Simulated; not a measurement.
Related calculations, starting from NaCl (Halite).

```
Na Cl
1.0
     0.00000    2.82005    2.82005
     2.82005    0.00000    2.82005
     2.82005    2.82005    0.00000
Na Cl
1 1
Direct
  0.00000 0.00000 0.00000
  0.50000 0.50000 0.50000
```

The cell and positions come from the Crystallography Open Database and are kept as given unless a step says otherwise.

Gaps on one mesh (6×6×6 mesh, 187 empty bands, screening to 150 eV, PAW set soft_1 files) as the start is changed. Program: an electronic-structure code.

```csv
run,exact-exchange fraction,start gap (eV),G0W0 gap (eV)
PBE,0,5.108,7.886
PBE with 20 % exact exchange,0.2,6.778,8.607
PBE with 35 % exact exchange,0.35,8.054,9.056
PBE with 75 % exact exchange,0.75,11.526,9.993
PBE with 90 % exact exchange,0.9,12.846,10.276
```

**Question.** Fit the last column against the exact-exchange fraction by a straight line and predict the withheld run, PBE with 30 % exact exchange (exact-exchange fraction = 0.3). How good is the prediction?

Least squares: the means are x = 0.44 and y = 9.164 eV; Σ(x − x̄)(y − ȳ) = 1.474 and Σ(x − x̄)² = 0.567, so the slope is 2.601.

G0W0: 8.019 +2.6005 x eV, with an r.m.s. residual of 0.096 eV. It predicts 8.800 eV; the run gave 8.914 eV, a miss of +0.114 eV, 5 % of the range of the series. The prediction is good.

With all rows in place the slope between neighbours lies between +1.885 and +3.609, so the series is no line and its intercept is not to be trusted.

The start's gap rises by 8.61 eV per unit and the G0W0 gap by 2.60 eV, 30 % of it: G0W0 removes part of the dependence on its start, not all.

Limits: not at the basis limit.

Measured cost of this study's runs, whether or not they are used above (G0W0, NaCl, 2 atoms, k-mesh 6×6×6, cutoff 420 eV, 187 empty bands, screening cutoff 150 eV, contour deformation), all on 1 × NVIDIA H100 80GB HBM3 (shared by up to 3 runs) with 4 threads of AMD EPYC 7R13 (Zen 3), shared host:

| level | runs | wall time |
| --- | --- | --- |
| PBE | 1 | 13 s |
| PBEh | 5 | 25 to 30 s each |

[Paths, hosts, dates, memory and timing lines, banners, echoed tables and standing remarks are left out of the program output.]

[Logs are printed without paths, hosts, clocks, repeated set-up lines and the standing remarks that a program may print on its own settings, such as how far it seeks lower states.]

[Runs of the session that timed out or met a known fault of the program may be left out.]

[Cells called generated may have been cut or substituted from an entry of the Crystallography Open Database or the Materials Project.]

[Hosts, paths, dates, database ids (printed as entryN), source tags and the programs' standing remarks are cut or masked in the printed files.]
